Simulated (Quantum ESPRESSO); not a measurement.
# Magnetic state of CrTe from several starts, part 3 of 3

A self-consistent run ends on one state, which hangs on the start. Several orders of CrTe are started in Quantum ESPRESSO and their energies compared.

Quantum ESPRESSO 7.5; PBE with U = 3.5 eV on Cr d (ortho-atomic projectors); plane waves with GBRV 1.5 PBE potentials, no spin-orbit coupling.

So far: Starting point; Run 1, typed as ferro ++; Run 2, typed as antiferro +−; Start 3: antiferro q=(0,0,1/2) +−+−.

### Step 5. Run 4, typed as antiferro q=(0,1/2,0) +−−+

This order needs a doubled cell of 8 atoms.

Input file pw.in:

```
&CONTROL
  calculation = 'scf'
  prefix = 'pwscf'
  outdir = './tmp'
  pseudo_dir = './pseudo'
  disk_io = 'nowf'
/
&SYSTEM
  ibrav = 0
  nat = 8
  ntyp = 3
  ecutwfc = 24
  ecutrho = 288
  nbnd = 52
  occupations = 'smearing'
  smearing = 'fd'
  degauss = 0.00734986
  nspin = 2
  starting_magnetization(1) = 0.2143
  starting_magnetization(2) = -0.2143
  starting_magnetization(3) = 0
/
&ELECTRONS
  conv_thr = 1.6d-08
  electron_maxstep = 150
  mixing_beta = 0.3
/
ATOMIC_SPECIES
Cr1    51.9961 cr_pbe_v1.5.uspp.F.UPF
Cr2    51.9961 cr_pbe_v1.5.uspp.F.UPF
Te    127.6000 te_pbe_v1.uspp.F.UPF
CELL_PARAMETERS bohr
   7.5229997021    0.0000000000    0.0000000000
  -7.5229997021   13.0302177096    0.0000000000
   0.0000000000    0.0000000000   11.7370889601
ATOMIC_POSITIONS crystal
Cr1     0.0000000000    0.0000000000    0.0000000000
Cr2     0.0000000000    0.5000000000    0.0000000000
Cr2     0.0000000000    0.0000000000    0.5000000000
Cr1     0.0000000000    0.5000000000    0.5000000000
Te      0.3333333333    0.3333333334    0.2500000000
Te      0.3333333333    0.8333333333    0.2500000000
Te      0.6666666667    0.1666666666    0.7500000000
Te      0.6666666667    0.6666666666    0.7500000000
K_POINTS automatic
6 3 6 0 0 0
HUBBARD {ortho-atomic}
U Cr1-3d 3.5000
U Cr2-3d 3.5000
```

Run with:

```
$ OMP_NUM_THREADS=1 mpirun -n 2 pw.x -nk 2 -in pw.in > pw.out
```

Output:

```text
     [... lines left out ...]
Program PWSCF v.7.5 starts
     [... lines left out ...]
     number of atoms/cell      =            8
     [... lines left out ...]
     number of electrons       =        80.00
     number of Kohn-Sham states=           52
     kinetic-energy cutoff     =      24.0000  Ry
     charge density cutoff     =     288.0000  Ry
     scf convergence threshold =      1.6E-08
     [... lines left out ...]
      8 Sym. Ops., with inversion, found ( 4 have fractional translation)
     [... lines left out ...]
     number of k points=    32  Fermi-Dirac smearing, width (Ry)=  0.0073
     [... lines left out ...]
     iteration # 16     ecut=    24.00 Ry     beta= 0.30
     [... lines left out ...]
     Magnetic moment per site  (integrated on atomic sphere of radius R)
     atom   1 (R=0.287)  charge= 12.6256  magn=  3.8272
     atom   2 (R=0.287)  charge= 12.6257  magn= -3.8272
     atom   3 (R=0.287)  charge= 12.6257  magn= -3.8272
     atom   4 (R=0.287)  charge= 12.6256  magn=  3.8272
     atom   5 (R=0.287)  charge=  3.4543  magn= -0.0000
     atom   6 (R=0.287)  charge=  3.4543  magn= -0.0000
     atom   7 (R=0.287)  charge=  3.4543  magn= -0.0000
     atom   8 (R=0.287)  charge=  3.4543  magn= -0.0000
     [... lines left out ...]
     Tr[ns(  1)] (up, down, total) =   4.42944  0.26561  4.69505
     [... lines left out ...]
     Tr[ns(  2)] (up, down, total) =   0.26561  4.42945  4.69506
     [... lines left out ...]
     Tr[ns(  3)] (up, down, total) =   0.26561  4.42945  4.69506
     [... lines left out ...]
     Tr[ns(  4)] (up, down, total) =   4.42944  0.26561  4.69505
     [... lines left out ...]
     the Fermi energy is    10.9095 ev
!    total energy              =    -806.84536878 Ry
     estimated scf accuracy    <          1.0E-08 Ry
     smearing contrib. (-TS)   =      -0.00814007 Ry
     [... lines left out ...]
     total magnetization       =    -0.00 Bohr mag/cell
     absolute magnetization    =    17.42 Bohr mag/cell
     convergence has been achieved in  16 iterations
```

It took 2 min on 2 MPI ranks of Intel Xeon Platinum 8488C (Sapphire Rapids), shared host; peak memory 0.67 GiB.

This step gave:

```
smearing term TS       : 0.1108 eV
magnetization          : 0 μB
absolute magnetization : 17.42 μB
final state            : antiferromagnetic
largest moment         : 3.827 μB
```

### Step 6. Start 5: no spin polarisation

Input file pw.in:

```
&CONTROL
  calculation = 'scf'
  prefix = 'pwscf'
  outdir = './tmp'
  pseudo_dir = './pseudo'
  disk_io = 'nowf'
/
&SYSTEM
  ibrav = 0
  nat = 4
  ntyp = 2
  ecutwfc = 24
  ecutrho = 288
  nbnd = 28
  occupations = 'smearing'
  smearing = 'fd'
  degauss = 0.00734986
/
&ELECTRONS
  conv_thr = 8d-09
  electron_maxstep = 150
  mixing_beta = 0.3
/
ATOMIC_SPECIES
Cr     51.9961 cr_pbe_v1.5.uspp.F.UPF
Te    127.6000 te_pbe_v1.uspp.F.UPF
CELL_PARAMETERS bohr
   7.5229997021    0.0000000000    0.0000000000
  -3.7614998511    6.5151088548    0.0000000000
   0.0000000000    0.0000000000   11.7370889601
ATOMIC_POSITIONS crystal
Cr      0.0000000000    0.0000000000    0.0000000000
Cr      0.0000000000    0.0000000000    0.5000000000
Te      0.3333333333    0.6666666667    0.2500000000
Te      0.6666666667    0.3333333333    0.7500000000
K_POINTS automatic
6 6 6 0 0 0
HUBBARD {ortho-atomic}
U Cr-3d 3.5000
```

Output:

```text
     [... lines left out ...]
Program PWSCF v.7.5 starts
     [... lines left out ...]
     number of atoms/cell      =            4
     [... lines left out ...]
     number of electrons       =        40.00
     number of Kohn-Sham states=           28
     kinetic-energy cutoff     =      24.0000  Ry
     charge density cutoff     =     288.0000  Ry
     scf convergence threshold =      8.0E-09
     [... lines left out ...]
     24 Sym. Ops., with inversion, found (12 have fractional translation)
     [... lines left out ...]
     number of k points=    28  Fermi-Dirac smearing, width (Ry)=  0.0073
     [... lines left out ...]
     iteration #150     ecut=    24.00 Ry     beta= 0.30
     [... lines left out ...]
     estimated scf accuracy    <       0.00050751 Ry
     [... lines left out ...]
     convergence NOT achieved after 150 iterations: stopping
[key lines of the parts left out:]
total energy              =    -402.90527755 Ry
```

The job ended after 1.9 min (2 MPI ranks; peak memory 0.3 GiB).

Residual by cycle:

cycle, log10 residual and a bar from the least value:
```
        1        1.8 ##############################
       15       -2.2 
       28       -2.1 #
       42       -1.9 ##
       55       -1.9 ##
       69       -1.0 #########
       82       -1.7 ###
       96       -2.0 #
      109       -1.2 #######
      123       -1.6 #####
      136       -1.2 #######
      150       -2.2
```

No converged result was reached; the numbers in the log don't describe the system.

After 150 cycles the residual stands at 0.0069, against 0.042 at cycle 76 and a least value of 0.0062. The cap of 150 cycles in the input ended the loop.

### Step 7. Energies of the orders

An order is kept where moments of 0.15 μB or more survive with the typed signs; meshes match where a doubled cell samples the same k points as the first cell.

Orders:

| start | final state | typed order kept | energy over the lowest (meV a seeded atom) | largest site moment (μB) | net moment (μB a cell of the first run) | mesh matched | CPU time (s) |
| --- | --- | --- | --- | --- | --- | --- | --- |
| ferro ++ | ferromagnetic | yes | 0 | 3.879 | 8 | yes | 38.03 |
| antiferro +- | antiferromagnetic | yes | 225.7 | 3.816 | 0 | yes | 51.62 |
| antiferro q=(0,0,1/2) +-+- | antiferromagnetic | yes | 118.5 | 3.846 | 0 | yes | 118.9 |
| antiferro q=(0,1/2,0) +--+ | antiferromagnetic | yes | 105.1 | 3.827 | 0 | yes | 236.3 |

### Step 8. Occupations of the corrected shells in the lowest state

Occupations of the Hubbard shells:

| block | type | shell | spin | electrons | occupation numbers |
| --- | --- | --- | --- | --- | --- |
| 1 | Cr | 3d | up | 4.457 | 0.791 0.791 0.954 0.960 0.960 |
| 1 | Cr | 3d | down | 0.2397 | 0.018 0.018 0.024 0.090 0.090 |
| 2 | Cr | 3d | up | 4.457 | 0.791 0.791 0.954 0.960 0.960 |
| 2 | Cr | 3d | down | 0.2397 | 0.018 0.018 0.024 0.090 0.090 |

### Step 9. What came out

```yaml
lowest_state_found: ferromagnetic (from ferro ++)
largest_site_moment: 3.88 μB
next_state_with_moments: antiferromagnetic, 105 meV a seeded atom higher
```

In words: Only these 4 starts were compared; other wavevectors, canted and longer-period orders were not. 1 further start did not converge. Energies are free energies at an electronic temperature of 1160 K, which lowers moments and differences where the moments are itinerant. The cutoff lies under the 40 Ry that these files are usually run at. Degenerate orbitals of a corrected shell are partly filled. Whether a state of lower symmetry lies under this one was not tested; under a U it often does.

[Logs and program files are shortened in this print: banners, set-up blocks, solver, clock and traceback lines can be left out without a mark of their own.]

[Logs are printed without paths, hosts, clocks, repeated set-up lines and the standing remarks that a program may print on its own settings, such as how far it seeks lower states.]

[Hosts, paths, dates, database ids (printed as entryN), source tags and the programs' standing remarks are cut or masked in the printed files.]

[Where a cell is said to come from a database of computed structures, the database is the Materials Project.]
